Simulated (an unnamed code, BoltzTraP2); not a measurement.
## CuI: band edges, effective masses and transport

Wanted: the gap, valleys, effective masses and constant-relaxation-time transport of CuI.

Main program and level: unnamed code; DFT LDA, scalar-relativistic, plane waves, PAW.

This is a report of a sequence of runs, with most program output left out.

## Step 1: Starting point

Symmetry: P6_3mc, No. 186, hexagonal system. The conventional cell has a = 4.310 Å, b = 4.310 Å, c = 7.090 Å, α = 90.00°, β = 90.00°, γ = 120.00°. Nearest to Cu lie 4 I at 2.62 to 2.73 Å. Nearest to I lie 4 Cu at 2.62 to 2.73 Å. Farther neighbours and most contacts between anions are not listed.

Coordinates:

```cif
data_structure
_symmetry_space_group_name_H-M 'P 1'
_symmetry_Int_Tables_number 1
_cell_length_a 4.3100
_cell_length_b 4.3100
_cell_length_c 7.0900
_cell_angle_alpha 90.000
_cell_angle_beta 90.000
_cell_angle_gamma 120.000
_cell_volume 114.06
loop_
_atom_site_label
_atom_site_type_symbol
_atom_site_fract_x
_atom_site_fract_y
_atom_site_fract_z
_atom_site_occupancy
Cu1 Cu 0.33333 0.66667 0.00000 1
Cu2 Cu 0.66667 0.33333 0.50000 1
I3 I 0.33333 0.66667 0.38500 1
I4 I 0.66667 0.33333 0.88500 1
```

## Step 2: A first look on a coarse mesh

A coarse mesh with broad smearing shows cheaply whether there is a gap and how far the cell is from rest. The later settings follow from it.

Contents of input.yaml:

```yaml
crystal:
  lattice:
    - [4.31, 0.0, 0.0]
    - [-2.155, 3.732569, 0.0]
    - [0.0, 0.0, 7.09]
  atoms:
    - { symbol: Cu, position: [0.333333, 0.666667, 0.0] }
    - { symbol: Cu, position: [0.666667, 0.333333, 0.5] }
    - { symbol: I, position: [0.333333, 0.666667, 0.385] }
    - { symbol: I, position: [0.666667, 0.333333, 0.885] }
kpoints:
  mp_grid: { grid: [6, 6, 4] }
hamiltonian:
  xc: lda
scf:
  occupations: { method: gaussian, width: 0.1 }
output:
  forces: true
  stress: true
  eigenvalues: true
```

On the command line:

```bash
> dft run input.yaml --threads 2 --pin off --max-ram 5120MiB --backend cpu --events-out ev --progress --plain --runs-dir out
```

Elapsed: 4 s, on 2 threads of Intel Xeon Platinum 8488C (Sapphire Rapids), shared host; peak memory 0.44 GiB; 7.8 s of CPU time.

Numbers from this step:

```
free energy                         : -27823.3366 eV
pressure                            : -4.963 GPa
energy per atom                     : -6955.8342 eV
volume per atom                     : 28.51 Å³
VBM k                               : 0, 0, 0
CBM k                               : 0, 0, 0
gap on the ground-state mesh        : 0.9203 eV
direct gap on the ground-state mesh : 0.9203 eV
```

Force by atom:

```
atom  x (eV/Å)  y (eV/Å)  z (eV/Å)   size
 Cu1     0.000     0.000     0.110  0.110
 Cu2     0.000     0.000     0.110  0.110
  I3     0.000     0.000    -0.110  0.110
  I4     0.000     0.000    -0.110  0.110
```

The cell starts stretched (-5.0 GPa), and the mesh shows a gap of 0.92 eV.

## Step 3: Relaxation

Band edges move by tens of meV for each per cent of volume, so cell and ions are relaxed before anything is read from the bands.

input.yaml, the sections that differ from step 2:

```yaml
kpoints:
  mp_grid: { grid: [9, 9, 4] }
scf:
  occupations: { method: gaussian, width: 0.02 }
output:
  forces: true
  stress: true
  eigenvalues: true
  write_density: true
  write_potential: true
  elf: true
  volumetric_format: npy
relax:
  adjacent_minimum: "off"
  f_tol: 0.005
  max_steps: 80
  cell: { stress_tol: 0.05 }
# crystal, hamiltonian: as in step 2
```

It took 37 s on 2 threads; peak memory 0.52 GiB.

Step by step:

```
step  energy less that of the first step (eV)  largest force component (eV/Å)  pressure (GPa)  volume (Å³)
   1                                   0.0000                          0.1081           -4.97       114.06
   2                                  -0.2523                          0.0798            0.49        99.88
   3                                  -0.2557                          0.0458           -0.05       100.79
   4                                  -0.2564                          0.0006            0.01       100.65
  5*                                  -0.2523                          0.0006            0.00       100.65
```

Relaxation steps marked * repeat the geometry before them on a plane-wave basis chosen anew for their cell, so energy and pressure can jump there.

The run keeps the 12 symmetry operations that it works with, so distortions that break them were not tested.

| conventional cell, symmetrised | before | after | change |
| --- | --- | --- | --- |
| a (Å) | 4.310 | 4.130 | -4.2 % |
| b (Å) | 4.310 | 4.130 | -4.2 % |
| c (Å) | 7.090 | 6.814 | -3.9 % |
| volume (Å³/atom) | 28.51 | 25.16 | -11.8 % |

The atoms that moved most (Å, as changes of fractional coordinates times the final cell):

| atom | dx | dy | dz | length |
| --- | --- | --- | --- | --- |
| I3 | 0.000 | 0.000 | -0.044 | 0.044 |
| Cu1 | 0.000 | 0.000 | 0.044 | 0.044 |
| Cu2 | 0.000 | 0.000 | 0.044 | 0.044 |
| I4 | 0.000 | 0.000 | -0.044 | 0.044 |

The relaxed structure:

```xyz
4
Lattice="4.1299 0.0000 0.0000 -2.0649 3.5766 0.0000 0.0000 0.0000 6.8141" Properties=species:S:1:pos:R:3 pbc="T T T"
Cu    0.0000    2.3844    0.0442
Cu    2.0649    1.1922    3.4513
I     0.0000    2.3844    2.5792
I     2.0649    1.1922    5.9862
```

Numbers from this step:

```yaml
free_energy: -27823.5918 eV
pressure: 0.003580 GPa
energy_per_atom: -6955.8979 eV
volume_per_atom: 25.16 Å³
gap_on_the_ground_state_mesh: 1.268 eV
direct_gap_on_the_ground_state_mesh: 1.268 eV
```

Electrostatic potential energy in the ac plane at fractional y = 0.333, with atoms of Cu and I within 0.2 Å of it. With pseudopotentials it is smooth inside the atoms' cores, unlike the true potential.

Ten even steps from '0' (-38 eV) to '9' (13 eV), each cell a mean:
```
99999875566568
99999855899657
99999855999757
99999855899657
99999975565568
99999987555689
99999998878899
99999999888899
99999998545799
99999985100379
99999972000168
99999972000168
98889985000378
98888987545789
98888999888999
98889999999999
99999999999999
99999999999999
99999999999999
99999999999999
99999999999999
99999998878899
99999987555689
```
Columns run along a (4.1 Å; values clipped at the 3rd and 97th percentile), rows up along c (6.8 Å). Atoms in or near the plane, at fractional coordinates: Cu at (0.67, 0.51), I at (0.67, 0.88).

ELF in the ac plane at fractional y = 0.333, with atoms of Cu and I within 0.2 Å of it. It is the smooth field of the valence electrons, not physical close to the nuclei.

Values, 23 rows by 14 columns, each cell a mean:
```
0.36 0.20 0.16 0.18 0.31 0.55 0.66 0.61 0.50 0.41 0.47 0.57 0.65 0.64
0.46 0.24 0.16 0.19 0.39 0.62 0.64 0.55 0.29 0.22 0.25 0.45 0.63 0.66
0.52 0.26 0.15 0.19 0.45 0.64 0.63 0.50 0.23 0.48 0.24 0.37 0.61 0.66
0.51 0.24 0.12 0.16 0.44 0.64 0.63 0.54 0.29 0.23 0.26 0.45 0.62 0.66
0.43 0.18 0.07 0.11 0.35 0.59 0.65 0.61 0.53 0.47 0.51 0.59 0.64 0.64
0.29 0.11 0.04 0.06 0.23 0.47 0.64 0.65 0.64 0.63 0.64 0.65 0.65 0.56
0.14 0.05 0.02 0.03 0.11 0.26 0.46 0.55 0.58 0.57 0.58 0.57 0.49 0.34
0.10 0.05 0.03 0.04 0.08 0.15 0.24 0.26 0.25 0.24 0.24 0.26 0.25 0.19
0.12 0.09 0.08 0.08 0.11 0.15 0.17 0.16 0.18 0.19 0.18 0.17 0.16 0.16
0.18 0.20 0.22 0.21 0.18 0.17 0.17 0.20 0.31 0.43 0.35 0.23 0.17 0.17
0.27 0.37 0.43 0.41 0.30 0.20 0.17 0.23 0.57 0.82 0.66 0.33 0.18 0.17
0.39 0.54 0.60 0.58 0.44 0.26 0.16 0.23 0.57 0.82 0.66 0.32 0.17 0.19
0.52 0.64 0.66 0.65 0.56 0.35 0.16 0.18 0.33 0.46 0.37 0.22 0.16 0.25
0.60 0.66 0.66 0.66 0.62 0.46 0.21 0.16 0.20 0.23 0.21 0.17 0.19 0.35
0.61 0.66 0.66 0.66 0.63 0.50 0.27 0.18 0.17 0.18 0.18 0.17 0.24 0.41
0.57 0.64 0.65 0.65 0.60 0.47 0.26 0.17 0.16 0.16 0.16 0.16 0.23 0.38
0.47 0.56 0.60 0.59 0.50 0.35 0.18 0.11 0.09 0.09 0.09 0.10 0.16 0.28
0.28 0.37 0.42 0.40 0.31 0.19 0.09 0.05 0.03 0.03 0.03 0.04 0.07 0.14
0.15 0.21 0.24 0.23 0.16 0.10 0.05 0.04 0.03 0.03 0.03 0.03 0.05 0.08
0.12 0.15 0.17 0.16 0.13 0.10 0.09 0.12 0.16 0.18 0.17 0.13 0.10 0.09
0.15 0.16 0.18 0.17 0.15 0.16 0.23 0.34 0.45 0.48 0.46 0.39 0.26 0.18
0.20 0.18 0.18 0.18 0.19 0.27 0.49 0.61 0.64 0.64 0.64 0.63 0.53 0.35
0.26 0.18 0.17 0.17 0.23 0.40 0.63 0.65 0.62 0.61 0.62 0.64 0.65 0.51
```
Columns run along a (4.1 Å), rows up along c (6.8 Å). Atoms in or near the plane, at fractional coordinates: Cu at (0.67, 0.51), I at (0.67, 0.88).

Valence density in the ac plane at fractional y = 0.333, with atoms of Cu and I within 0.2 Å of it. It is the smooth field of the valence electrons, not physical close to the nuclei.

Ten steps, logarithmic in the rise over the least value, from '0' (0 e/Å³) to '9' (48 e/Å³), each cell a mean:
```
00000012454311
00000123676421
00000124777521
00000013676421
00000012344210
00000011222110
00000000111100
00000000111100
00000001232100
00000012576310
00000014898520
00000014898520
00000012576410
01110001233100
00110000010000
00000000000000
00000000000000
00000000000000
00000000000000
00000000000000
00000000000000
00000000111000
00000011122110
```
Columns run along a (4.1 Å), rows up along c (6.8 Å). Atoms in or near the plane, at fractional coordinates: Cu at (0.67, 0.51), I at (0.67, 0.88).

## Step 4: Relaxing the structure

This relaxation starts from the cell in which the run before ended, with a plane-wave basis chosen for that cell.

input.yaml, the sections that differ from step 3:

```yaml
crystal:
  lattice:
    - [4.1298541097, 0.0, 0.0]
    - [-2.0649270549, 3.576558573, 0.0]
    - [0.0, 0.0, 6.8140727224]
  atoms:
    - { symbol: Cu, position: [0.3333333333, 0.6666666667, 0.0064889789] }
    - { symbol: Cu, position: [0.6666666667, 0.3333333333, 0.5064889789] }
    - { symbol: I, position: [0.3333333333, 0.6666666667, 0.3785110211] }
    - { symbol: I, position: [0.6666666667, 0.3333333333, 0.8785110211] }
output:
  forces: true
  stress: true
  eigenvalues: true
# kpoints, hamiltonian, scf, relax: as in step 3
```

Elapsed: 12 s, on 2 threads; peak memory 0.49 GiB.

Little changed from the start: no atom moved by 0.005 Å and no cell edge by 0.1 %.

This step gave:

```
pressure : 0.003577 GPa
```

## Step 5: Tight relaxation

The runs that follow take small differences, which need a base closer to rest than an ordinary relaxation gives.

input.yaml: that of step 4 with these lines changed.

```diff
@@ -3,3 +3,3 @@
     - [4.1298541097, 0.0, 0.0]
-    - [-2.0649270549, 3.576558573, 0.0]
+    - [-2.0649270549, 3.5765585729, 0.0]
     - [0.0, 0.0, 6.8140727224]
@@ -15,3 +15,3 @@
 scf:
-  occupations: { method: gaussian, width: 0.02 }
+  occupations: { method: fixed }
 output:
@@ -22,4 +22,4 @@
   adjacent_minimum: "off"
-  f_tol: 0.005
-  max_steps: 80
-  cell: { stress_tol: 0.05 }
+  f_tol: 0.001
+  max_steps: 60
+  cell: { stress_tol: 0.01 }
```

Run time: 20 s. Hardware: 2 threads; peak memory 0.49 GiB.

Little changed from the start: no atom moved by 0.005 Å and no cell edge by 0.1 %.

This step gave:

* pressure: 6.97e-4 GPa
* energy per atom: -6955.8980 eV

## Step 6: Bands over the whole zone

A mesh of 18×18×10 points at fixed density shows where the extrema lie and feeds the interpolation.

Contents of input.yaml:

```yaml
crystal:
  lattice:
    - [4.1306118831, 0.0, 0.0]
    - [-2.0653059416, 3.5772148239, 0.0]
    - [0.0, 0.0, 6.8120479413]
  atoms:
    - { symbol: Cu, position: [0.3333333333, 0.6666666667, 0.0064392873] }
    - { symbol: Cu, position: [0.6666666667, 0.3333333333, 0.5064392873] }
    - { symbol: I, position: [0.3333333333, 0.6666666667, 0.3785607127] }
    - { symbol: I, position: [0.6666666667, 0.3333333333, 0.8785607127] }
kpoints:
  mp_grid: { grid: [9, 9, 4] }
  band_path:
    path:
      - [[0.0, 0.0, 0.0], [0.5, 0.0, 0.0], [0.33333333, 0.33333333, 0.0], [0.0, 0.0, 0.0], [0.0, 0.0, 0.5], [0.5, 0.0, 0.5], [0.33333333, 0.33333333, 0.5], [0.0, 0.0, 0.5]]
      - [[0.5, 0.0, 0.5], [0.5, 0.0, 0.0]]
      - [[0.33333333, 0.33333333, 0.5], [0.33333333, 0.33333333, 0.0]]
    npoints: 8
hamiltonian:
  xc: lda
scf:
  occupations: { method: gaussian, width: 0.01 }
  n_extra_bands: 10
output:
  eigenvalues: true
  boltztrap: { nscf_kmesh: [18, 18, 10] }
checkpoint:
  read: start.run
  write: ck
  compress: false
  write_wavefunctions: false
  write_every: 100000
```

Elapsed: 34 s, on 2 threads; peak memory 0.75 GiB.

The electronic bands at the labelled points (eV, zero at the Fermi level of the run; v1 is the highest filled band, c1 the lowest empty one):

| point | v4 | v3 | v2 | v1 | c1 | c2 | c3 | c4 |
| --- | --- | --- | --- | --- | --- | --- | --- | --- |
| Γ | -1.52 | -0.74 | -0.63 | -0.63 | 0.63 | 1.39 | 4.12 | 4.12 |
| halfway | -2.10 | -1.96 | -1.25 | -1.07 | 2.16 | 2.20 | 3.86 | 4.39 |
| M | -2.67 | -2.58 | -1.93 | -1.51 | 1.87 | 2.33 | 3.29 | 4.70 |
| halfway | -2.65 | -2.52 | -2.10 | -1.82 | 2.66 | 2.98 | 3.31 | 4.98 |
| K | -2.63 | -2.31 | -2.31 | -2.22 | 2.29 | 4.09 | 4.09 | 5.97 |
| halfway | -2.38 | -2.11 | -1.36 | -1.35 | 2.62 | 3.12 | 3.57 | 3.74 |
| Γ | -1.52 | -0.74 | -0.63 | -0.63 | 0.63 | 1.39 | 4.12 | 4.12 |
| halfway | -1.41 | -1.41 | -0.78 | -0.78 | 1.48 | 1.50 | 4.03 | 4.22 |
| A | -1.11 | -1.11 | -1.11 | -1.11 | 1.75 | 1.75 | 4.57 | 4.57 |
| halfway | -2.05 | -2.05 | -1.64 | -1.64 | 2.37 | 2.37 | 3.87 | 3.87 |
| L | -2.11 | -2.11 | -2.09 | -2.09 | 1.75 | 1.75 | 3.21 | 3.21 |
| halfway | -2.42 | -2.42 | -2.01 | -2.01 | 2.31 | 2.31 | 3.85 | 3.85 |
| H | -2.62 | -2.62 | -2.00 | -2.00 | 2.59 | 2.59 | 4.25 | 4.25 |
| halfway | -2.12 | -2.12 | -1.87 | -1.87 | 2.85 | 2.85 | 3.87 | 3.87 |
| A | -1.11 | -1.11 | -1.11 | -1.11 | 1.75 | 1.75 | 4.57 | 4.57 |
| jump to L | -2.11 | -2.11 | -2.09 | -2.09 | 1.75 | 1.75 | 3.21 | 3.21 |
| halfway | -2.53 | -2.43 | -1.88 | -1.69 | 1.69 | 1.96 | 3.73 | 3.98 |
| M | -2.67 | -2.58 | -1.93 | -1.51 | 1.87 | 2.33 | 3.29 | 4.70 |
| jump to H | -2.62 | -2.62 | -2.00 | -2.00 | 2.59 | 2.59 | 4.25 | 4.25 |
| halfway | -2.69 | -2.37 | -2.17 | -2.17 | 2.85 | 3.30 | 3.30 | 5.49 |
| K | -2.63 | -2.31 | -2.31 | -2.22 | 2.29 | 4.09 | 4.09 | 5.97 |

On this path the gap is direct, 1.27 eV, with the valence top at Γ and the conduction bottom at Γ.

## Step 7: Locating the extrema

An extremum need not lie on a mesh point. Small steps around each candidate give slope and curvature, and a Newton step moves towards the true extremum.

input.yaml, the sections that differ from step 6:

```yaml
kpoints:
  mp_grid: { grid: [9, 9, 4] }
output:
  eigenvalues: true
  eigenstates:
    kpoints:
      - [0.0, -0.5, 0.4]
      - [0.030318429, -0.515159215, 0.4]
      - [0.0, -0.47374347, 0.4]
      - [0.0, -0.5, 0.45]
      - [0.021438367, -0.492153013, 0.4]
      - [0.021438367, -0.529285354, 0.4]
      - [0.021438367, -0.510719183, 0.435355339]
      - [0.021438367, -0.510719183, 0.364644661]
      - [0.0, -0.48143383, 0.435355339]
      - [0.0, -0.48143383, 0.364644661]
      - [-0.030318429, -0.484840785, 0.4]
      - [0.0, -0.52625653, 0.4]
      - [0.0, -0.5, 0.35]
      - [-0.021438367, -0.507846987, 0.4]
      - [-0.021438367, -0.470714646, 0.4]
      - [-0.021438367, -0.489280817, 0.364644661]
      - [-0.021438367, -0.489280817, 0.435355339]
      - [0.0, -0.51856617, 0.364644661]
      - [0.0, -0.51856617, 0.435355339]
# crystal, hamiltonian, scf, checkpoint: as in step 6
```

Wall time 6.6 s (2 threads); peak memory 0.47 GiB; 13 s of CPU time.

## Step 8: Locating the extrema

input.yaml, the sections that differ from step 7:

```yaml
output:
  eigenvalues: true
  eigenstates:
    kpoints:
      - [0.0, -0.5, 0.355757759]
      - [0.010106143, -0.505053072, 0.355757759]
      - [0.0, -0.491247823, 0.355757759]
      - [0.0, -0.5, 0.372424426]
      - [0.007146122, -0.497384338, 0.355757759]
      - [0.007146122, -0.509761785, 0.355757759]
      - [0.007146122, -0.503573061, 0.367542872]
      - [0.007146122, -0.503573061, 0.343972646]
      - [0.0, -0.493811277, 0.367542872]
      - [0.0, -0.493811277, 0.343972646]
      - [-0.010106143, -0.494946928, 0.355757759]
      - [0.0, -0.508752177, 0.355757759]
      - [0.0, -0.5, 0.339091092]
      - [-0.007146122, -0.502615662, 0.355757759]
      - [-0.007146122, -0.490238215, 0.355757759]
      - [-0.007146122, -0.496426939, 0.343972646]
      - [-0.007146122, -0.496426939, 0.367542872]
      - [0.0, -0.506188723, 0.343972646]
      - [0.0, -0.506188723, 0.367542872]
# crystal, kpoints, hamiltonian, scf, checkpoint: as in step 7
```

Run time: 6.7 s. Hardware: 2 threads; peak memory 0.47 GiB.

## Step 9: Curvature at the band edges

The curvature is taken from levels at small steps around each extremum, in 13 directions and at two step lengths.

input.yaml, the sections that differ from step 8:

```yaml
output:
  eigenvalues: true
  eigenstates:
    kpoints:
      - [0.0, 0.0, 0.0]
      - [0.005259258, -0.002629629, 0.0]
      - [0.0, 0.004554651, 0.0]
      - [0.0, 0.0, 0.008673369]
      - [0.003718857, 0.001361196, 0.0]
      - [0.003718857, -0.005080054, 0.0]
      - [0.003718857, -0.001859429, 0.006132998]
      - [0.003718857, -0.001859429, -0.006132998]
      [... 151 more points cut here ...]
# crystal, kpoints, hamiltonian, scf, checkpoint: as in step 8
```

Run time: 20 s. Hardware: 2 threads; peak memory 0.66 GiB.

This step gave:

| Item | Value |
| --- | --- |
| gap | 1.268 eV |
| least direct gap at the extrema | 1.268 eV |

Principal masses from central differences at 0.008 and 0.03 1/Å; none where several bands meet, where no mass tensor could be fitted or where the gap at the point is too small for a parabola. Band extrema:

| band | point | k1 | k2 | k3 | valleys in the zone | degeneracy | E - E_VBM (eV) | direct gap there (eV) | m1 (m_e) | m2 (m_e) | m3 (m_e) | DOS mass of one valley (m_e) | conductivity mass (m_e) | non-parabolicity (1/eV) |
| --- | --- | --- | --- | --- | --- | --- | --- | --- | --- | --- | --- | --- | --- | --- |
| conduction | Γ | 0 | 0 | 0 | 1 | 1 | 1.268 | 1.268 | 0.128 | 0.147 | 0.147 | 0.14 | 0.14 | - |
| conduction | (0,-0.5,0.36) | 0 | -0.5 | 0.358 | 6 | 1 | 2.204 | 3.426 | 0.286 | 0.305 | 2.72 | 0.619 | 0.42 | - |
| valence | Γ | 0 | 0 | 0 | 1 | 2 | 0 | 1.268 | - | - | - | - | - | - |

Cartesian directions of the cell. Directional masses, by row:

```
      band          point  branch from the edge  offset from the edge (eV)  m along 100 (m_e)  m along 010 (m_e)  m along 001 (m_e)  m along 110 (m_e)  m along 101 (m_e)  m along 011 (m_e)  m along 111 (m_e)
conduction              Γ                     1                          0              0.147              0.147              0.128              0.147              0.137              0.137               0.14
conduction  (0,-0.5,0.36)                     1                          0              0.286               2.71              0.305              0.518              0.295              0.549               0.42
   valence              Γ                     1                          0               1.37               1.38               1.25               1.38               1.31               1.31               1.33
   valence              Γ                     2                          0              0.171              0.171               1.25              0.171              0.302              0.302              0.241
   valence              Γ                     3                     0.1036               1.28               1.28              0.146               1.28              0.261              0.261              0.356
```

The refined gap is 1.268 eV, within a few meV of the value on the ground-state mesh. Spin–orbit coupling is left out, and with these heavy atoms it can move the edges and change the masses.

(Continued in part 2 of 3.)

[Launcher and loader lines and one remark on files are left out of these logs.]

[Logs are printed without paths, hosts, clocks, repeated set-up lines and the standing remarks that a program may print on its own settings, such as how far it seeks lower states.]

[Hosts, paths, dates, database ids (printed as entryN), source tags and the programs' standing remarks are cut or masked in the printed files.]
